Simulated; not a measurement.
**GaN (F-43m):H_i (antibonding, by N), thermodynamic levels from a 54-atom cell**

Wanted: the transition levels of a hydrogen interstitial in GaN (F-43m), from a cell of 54 host atoms with 1 H put in.

Main program and level: unnamed code; place-levels on r2SCAN runs: charge-transition levels and formation energies with image-charge correction and potential alignment at the atomic sites; PAW set soft_1.

## (1) The structure

The cell holds 55 atoms: 27 Ga, 27 N and 1 H. Cell: a = 9.828 Å, b = 9.828 Å, c = 9.828 Å, α = 60.0°, β = 60.0°, γ = 60.0°. It derives from GaN (space group F-43m). Nearest the centre at fractional (0.461, 0.461, 0.285): H55 at 0.00 Å, N28 at 1.06 Å, Ga27 at 1.93 Å, Ga33 at 1.93 Å, Ga45 at 1.93 Å, N26 at 2.49 Å, N32 at 2.49 Å, N44 at 2.49 Å.

Structure file:

```xyz
55
Lattice="0.0000 6.9497 6.9497 6.9497 0.0000 6.9497 6.9497 6.9497 0.0000" Properties=species:S:1:pos:R:3 pbc="T T T"
Ga    0.0000    0.0000    0.0000
N     1.1583    1.1583    1.1583
Ga    2.3166    2.3166    0.0000
N     3.4749    3.4749    1.1583
Ga    4.6331    4.6331    0.0000
N     5.7914    5.7914    1.1583
Ga    2.3166    0.0000    2.3166
N     3.4749    1.1583    3.4749
Ga    4.6331    2.3166    2.3166
N     5.7914    3.4749    3.4749
Ga    6.9497    4.6331    2.3166
N     8.1080    5.7914    3.4749
Ga    4.6331    0.0000    4.6331
N     5.7914    1.1583    5.7914
Ga    6.9497    2.3166    4.6331
N     8.1080    3.4749    5.7914
Ga    9.2663    4.6331    4.6331
N    10.4246    5.7914    5.7914
Ga    0.0000    2.3166    2.3166
N     1.1583    3.4749    3.4749
Ga    2.3166    4.6331    2.3166
N     3.4749    5.7914    3.4749
Ga    4.6331    6.9497    2.3166
N     5.7914    8.1080    3.4749
Ga    2.3166    2.3166    4.6331
N     3.4749    3.4749    5.7914
Ga    4.6331    4.6331    4.6331
N     5.7914    5.7914    5.7914
Ga    6.9497    6.9497    4.6331
N     8.1080    8.1080    5.7914
Ga    4.6331    2.3166    6.9497
N     5.7914    3.4749    8.1080
Ga    6.9497    4.6331    6.9497
N     8.1080    5.7914    8.1080
Ga    9.2663    6.9497    6.9497
N    10.4246    8.1080    8.1080
Ga    0.0000    4.6331    4.6331
N     1.1583    5.7914    5.7914
Ga    2.3166    6.9497    4.6331
N     3.4749    8.1080    5.7914
Ga    4.6331    9.2663    4.6331
N     5.7914   10.4246    5.7914
Ga    2.3166    4.6331    6.9497
N     3.4749    5.7914    8.1080
Ga    4.6331    6.9497    6.9497
N     5.7914    8.1080    8.1080
Ga    6.9497    9.2663    6.9497
N     8.1080   10.4246    8.1080
Ga    4.6331    4.6331    9.2663
N     5.7914    5.7914   10.4246
Ga    6.9497    6.9497    9.2663
N     8.1080    8.1080   10.4246
Ga    9.2663    9.2663    9.2663
N    10.4246   10.4246   10.4246
H     5.1792    5.1792    6.4037
```

Screening for the image-charge correction: ε∞ = 6.00, ε0 = 10.56, computed on the host (DFPT, PBEsol, on the r2SCAN cell), and a cell off the functional's own equilibrium shifts the ionic part.

The relaxed host is scaled by +3.0 % along all axes; the dielectric constants are those of the unstrained host.

The cell's shortest repeat is 9.8 Å.

## (2) Charge states

A transition level is the Fermi level at which two charge states cost the same, so each charge needs its own total energy, at its own relaxed structure.

Random displacements of about 0.05 Å break the site symmetry at the start, so that the relaxation can reach a distorted minimum if there is one. Forces are taken on a 2×2×2 shifted mesh. The cell holds 1 electron more than the neutral one, with a uniform background that keeps it neutral on the whole.

The sampling was tested on the host first: at the k-points planned (1x1x1 shifted 0.25 0.25 0.25) its energy lies 0.065 eV an atom from the dense-mesh value, so the final energies take a denser sampling.

One of the inputs; charge, spin and start change from state to state.

Input file qm1.relax/input.yaml:

```yaml
crystal:
  lattice:
    - [0.0, 2.31656985, 2.31656985]
    - [2.31656985, 0.0, 2.31656985]
    - [2.31656985, 2.31656985, 0.0]
  atoms:
    - { symbol: Ga, position: [0.0, 0.0, 0.0] }
    - { symbol: "N", position: [0.25, 0.25, 0.25] }
  supercell: [3, 3, 3]
  defects:
    - { interstitial: { symbol: H, position: [0.460716, 0.460716, 0.284518] } }
total_charge: -1
basis:
  ecutwfc: 500
  xc_grid: 2
hamiltonian:
  xc: r2scan
  pseudopotentials: { kind: paw, paw: { folder: soft_1 } }
kpoints:
  mp_grid: { grid: [2, 2, 2], shift: [0.5, 0.5, 0.5] }
scf:
  occupations: { method: fixed }
  max_iter: 100
output:
  forces: true
  charged_corrections: { epsilon: 6.0, static_epsilon: 10.56 }
relax:
  f_tol: 0.02
  max_steps: 80
  random_displacement: { amplitude: 0.05, seed: 8499 }
checkpoint:
  write: "../qm1.relax.run"
  compress: false
  write_wavefunctions: true
  write_every: 100000
```

Launch:

```
$ dft run input.yaml --threads 4 --pin off --max-ram 7536MiB --backend cpu --events-out ev --progress --plain --runs-dir out
```

The run of this state that the levels use, under r2SCAN:

Input file qm1.point/input.yaml:

```yaml
crystal:
  checkpoint: "../qm1.relax.run"
  host: checkpoint
total_charge: -1
basis:
  ecutwfc: 500
  xc_grid: 2
hamiltonian:
  xc: r2scan
  pseudopotentials: { kind: paw, paw: { folder: soft_1 } }
kpoints:
  mp_grid: { grid: [2, 2, 2], shift: [0.5, 0.5, 0.5] }
scf:
  occupations: { method: fixed }
  max_iter: 100
output:
  forces: true
  eigenvalues: true
  charged_corrections:
    epsilon: 6.0
    static_epsilon: 10.56
    defect_position: [0.460716, 0.460716, 0.284518]
  eigenstates: { localisation: true }
  populations: true
  band_densities: [{ bands: [v1, v1] }, { bands: [c1, c1] }]
  write_density: true
  write_potential: true
  volumetric_format: npy
  elf: true
checkpoint:
  read: "../qm1.relax.run"
  write: "../qm1.point.run"
  compress: false
  write_wavefunctions: false
  write_every: 100000
```

Relaxations under r2SCAN at a 2×2×2 shifted mesh; times on 4 threads of Arm Neoverse V1, shared host:

```csv
charge,moment (μB),occupations,outcome,steps,largest displacement against the far atoms (Å),time
−1,0,fixed,converged,15,0.76,15 min
0,1,fixed,converged,17,0.59,42 min
+1,0,fixed,converged,9,0.31,8.9 min
−1,2,fixed,converged,10,0.67,25 min
```

Single points under r2SCAN at a 2×2×2 shifted mesh; times on 4 threads of Arm Neoverse V1, shared host:

```csv
charge,moment (μB),occupations,outcome,time
−1,0,fixed,converged,66 s
0,1,fixed,converged,2.2 min
+1,0,fixed,converged,64 s
−1,2,fixed,converged,2.4 min
```

Distances (Å) from H55 to the nearest atoms after relaxation with r2SCAN:

```
charge  moment (μB)      1.       2.       3.       4.       5.       6.
    −1            0  N 1.02   N 2.14   N 2.15   N 2.15  Ga 2.24  Ga 2.24
    −1            2  N 1.02   N 2.18   N 2.18   N 2.18  Ga 2.21  Ga 2.21
     0            1  N 1.02  Ga 2.19  Ga 2.19  Ga 2.19   N 2.20   N 2.21
    +1            0  N 1.03  Ga 2.12  Ga 2.12  Ga 2.13   N 2.33   N 2.33
```

## (3) Levels against the band edges, r2SCAN

A charged cell interacts with its images and the background, and its potential has another zero than the host's. place-levels removes the first by a point-charge model, screened by the static dielectric constant since the ions have relaxed around the charge, and the second by comparing potentials at atoms far from the defect.

The host is a run of the defect-free crystal in the same cutoffs, grids and k-points, so that basis and sampling errors cancel in part in the differences. The host is run in a cell of 2 atoms on a matching mesh. Its band edges are searched through the zone by a band path, so the gap is smaller than, or equal to, that on the mesh. Chemical potentials are energies per atom of H (H2 molecule), run with the same functional and cutoff.

Input file levels.point.yaml:

```yaml
host:
  run: host.point.run
states: [qm1.point.run, q0_M1.point.run, qp1.point.run, qm1_M2.point.run]
geometry_from:
  qm1.point.run: qm1.relax.run
  q0_M1.point.run: q0_M1.relax.run
  qp1.point.run: qp1.relax.run
  qm1_M2.point.run: qm1_M2.relax.run
  host.point.run: host.relax.run
chemical_potentials:
  H:
    energy: -15.945394
    dataset: "<sha256 of the dataset>"
epsilon: 6.0
static_epsilon: 10.56
vertical:
  - { from: qm1.point.run, to: qm1.point_neutral.run }
  - { from: qp1.point.run, to: qp1.point_neutral.run }
  - { from: qm1_M2.point.run, to: qm1_M2.point_neutral.run }
```

Launch:

```
$ dft place-levels levels.point.yaml -- --threads 4 --pin off --max-ram 7536MiB
```

Numbers of over 12 decimals in the logs are rounded to 6 here.

What it wrote:

```text
[... repeated set-up lines and file paths are left out, and long positions are rounded to six places ...]
(+1/0) 1.997 eV above the valence edge (+2.726 eV without the band-filling correction), in the conduction band; not on the lower envelope
(0/-1) 1.861 eV above the valence edge (+3.079 eV without the band-filling correction), in the conduction band; not on the lower envelope
(+1/-1) 1.929 eV above the valence edge (+2.903 eV without the band-filling correction), in the conduction band: charges between them are lowest nowhere
formation energy of charge +1: -0.333 eV with the Fermi level at the valence edge
formation energy of charge 0: +1.664 eV with the Fermi level at the valence edge
formation energy of charge -1: +3.525 eV with the Fermi level at the valence edge
vertical -1 to 0: no energy, since no alignment is typed
  the change from vertical[0].from (qm1.point.run) to vertical[0].to (qm1.point_neutral.run): by its potential at epsilon 6 it stands at 0.373 0.373 0.622, with an rms radius of about 2.9 Å (1.6 1.6 1.8 Å across the planes of the cell's vectors); [...]
vertical +1 to 0: no energy, since no alignment is typed
  the change from vertical[1].from (qp1.point.run) to vertical[1].to (qp1.point_neutral.run): by its potential at epsilon 6 it stands at 0.347 0.347 0.745, with an rms radius of about 4.8 Å (2.7 2.7 2.8 Å across the planes of the cell's vectors); [...]
vertical -1 to 0: no energy, since no alignment is typed
  the change from vertical[2].from (qm1_M2.point.run) to vertical[2].to (qm1_M2.point_neutral.run): by its potential at epsilon 6 it stands at 0.366 0.366 0.476, with an rms radius of about 5.2 Å (3.0 3.0 2.9 Å across the planes of the cell's vectors); [...]
  edges by r2scan, gap 1.574 eV; the host is sampled to repeats of 19.66 Å
  the defect's cells are sampled to repeats of 19.66 Å, like sampling
  charge +1: -112783.8409 eV with its correction of +0.244 eV, at epsilon 10.56, aligned at sites: +0.0189 eV, mean over 16 atomic sites at or beyond 4.91 Å from the defect at [0.4607, 0.4607, 0.2845], with +0.000000 for the charge's moments and without [...]
  charge 0: +0.000 eV for its dipole among its images, +0.000 omitted
  charge -1: -112761.7128 eV with its correction of +0.154 eV, at epsilon 10.56, aligned at sites: +0.0710 eV, mean over 16 atomic sites at or beyond 4.91 Å from the defect at [0.4607, 0.4607, 0.2845], with +0.000000 for the charge's moments and without [...]
  charge -1: states[3] (qm1_M2.point.run) stands 0.309 eV higher, with a moment of 2.00 μB against 0.00
  of states[2] (qp1.point.run): it parts from the run at its places by a charge that spreads by about 2.8 Å along one vector (1.4 Å or more is wide), by its potential at epsilon 6, taken for that of held ions (one typed too small widens it), where the cell [...]
  of states[1] (q0_M1.point.run): a band-filling correction moves a carrier to the host's band edge, which changes its energy by -0.730 eV; stability_check_not_made
  of states[0] (qm1.point.run): it parts from the run at its places by a charge that spreads by about 1.8 Å along one vector (1.4 Å or more is wide), by its potential at epsilon 6, taken for that of held ions (one typed too small widens it), where the cell [...]
  of states[3] (qm1_M2.point.run): it parts from the run at its places by a charge that spreads by about 3 Å along one vector (1.4 Å or more is wide), by its potential at epsilon 6, taken for that of held ions (one typed too small widens it), where the cell [...]
  of vertical[0].from (qm1.point.run): it parts from the run at its places by a charge that spreads by about 1.8 Å along one vector (1.4 Å or more is wide), by its potential at epsilon 6, taken for that of held ions (one typed too small widens it), where the [...]
  of vertical[0].to (qm1.point_neutral.run): stability_check_not_made
  of vertical[1].from (qp1.point.run): it parts from the run at its places by a charge that spreads by about 2.8 Å along one vector (1.4 Å or more is wide), by its potential at epsilon 6, taken for that of held ions (one typed too small widens it), where the [...]
  of vertical[1].to (qp1.point_neutral.run): stability_check_not_made
  of vertical[2].from (qm1_M2.point.run): its moments are held at its close (magnetization.spin_locking), by a field of 0.224 eV a Bohr magneton, and its energy and levels are of the state that this holds: a run that lets them go can end lower; [...]
  of vertical[2].to (qm1_M2.point_neutral.run): stability_check_not_made
```

Run time: 0.45 s. Hardware: 4 threads of Arm Neoverse V1, shared host.

Levels between the charges placed, in eV above the valence top:

```csv
,gap (eV),(+1/0),(0/−1)
r2SCAN,1.57,2.00,1.86
```

Corrections by state:

```csv
charge,moment (μB),image terms and alignment (eV),band filling (eV),ε used,"over the lowest of its charge, as the program ranks them, band filling apart (eV)"
+1,0.0,0.244,-,10.56,0.000
0,1.0,0.000,-0.730,-,0.000
−1,0.0,0.154,-1.947,10.56,0.000
−1,2.0,0.111,-,10.56,0.309
```

The charged structures listed were also run neutral, and place-levels reads from each pair, by the potential or the spins, how wide the charge is by which they differ; that can be the carrier of either run.

```
charge  rms radius (Å)  spread where it is widest against the cell (Å)  wide from (Å)  reading
    +1             4.8                                            2.83           1.39     wide
    −1             2.9                                            1.80           1.39     wide
```

The neutral runs of these pairs need not share the spin of the lowest neutral state, and very wide values only mean spread over the cell.

From the program's caveats on the states, each cut to its opening words:

- charge +1: it parts from the run at its places by a charge that spreads by about 2.8 Å along one vector (1.4 Å or more is wide), by its potential at epsilon 6, taken for [...]
- charge 0 (1 μB): a band-filling correction moves a carrier to the host's band edge, which changes its energy by -0.730 eV
- charge 0 (1 μB), −1 (2 μB): flagged: stability check not made
- charge −1: it parts from the run at its places by a charge that spreads by about 1.8 Å along one vector (1.4 Å or more is wide), by its potential at epsilon 6, taken for [...]
- charge −1: a band-filling correction moves a carrier to the host's band edge, which changes its energy by -1.947 eV
- charge −1 (2 μB): it parts from the run at its places by a charge that spreads by about 3 Å along one vector (1.4 Å or more is wide), by its potential at epsilon 6, taken for [...]
- charge −1 (2 μB): its moments are held at its close (magnetization.spin_locking), by a field of 0.224 eV a Bohr magneton, and its energy and levels are of the state that this [...]

Formation energies (eV), elemental references (Δμ(H) = 0.00 eV):

| charge | Fermi level at the valence top | at the conduction bottom |
| --- | --- | --- |
| +1 | -0.33 | 1.24 |
| 0 | 1.66 | 1.66 |
| −1 | 3.53 | 1.95 |

## (4) What came out

| Property | Result |
| --- | --- |
| gap of the host | 1.57 eV (r2SCAN) |
| level (plus 1/0) | 2.00 eV above the valence top, past the conduction bottom, not a change between lowest states (2.73 eV above the valence top without the band-filling term) |
| level (0/minus 1) | 1.86 eV above the valence top, past the conduction bottom, not a change between lowest states (3.08 eV above the valence top without the band-filling term) |
| lowest of the charges placed, just above the valence top (0.02 eV) | +1 |
| lowest of the charges placed, just below the conduction bottom (0.02 eV) | +1 |
| lowest formation energy at mid-gap of the charges run, elemental references | 0.45 eV |

What this shows: Of the charges placed (−1, 0 and +1), +1 is the lowest from 0.02 eV above the valence top to 0.02 eV below the conduction bottom, a gap of 1.57 eV. Charges above +1 were not placed, so these runs say nothing of levels that involve them. States placed: +1 at 0 μB; 0 at 1 μB; −1 at 0 μB and 2 μB. Other spin states or structures, where not listed, weren't placed. The program finds carriers beyond a band edge of the host and adds a band-filling term at charge −1 (-1.95 eV) and 0 (-0.73 eV); steps to such a charge show no bound level, and a defect level inside a band would be read the same way. H is taken at its element; compounds, which aren't counted here, bound the chemical potentials and would shift these formation energies. Limits: r2SCAN makes the gap too small and tends to spread out bound carriers; where a gas molecule sets a chemical potential or the host's formation energy, its binding is uncorrected.

[Logs are printed without paths, hosts, clocks, repeated set-up lines and the standing remarks that a program may print on its own settings, such as how far it seeks lower states.]

[Hosts, paths, dates, database ids (printed as entryN), source tags and the programs' standing remarks are cut or masked in the printed files.]

[Where a table of states has a column of steps, it counts the stored structures, which are thinned; the runs took as many ionic steps or more.]

[A defect's name tells the site on which it was built; relaxed atoms can leave that site.]

[For some hosts the program warned that the k-mesh of the response run may be too coarse for force constants and the static dielectric constant; such warnings are not shown here.]
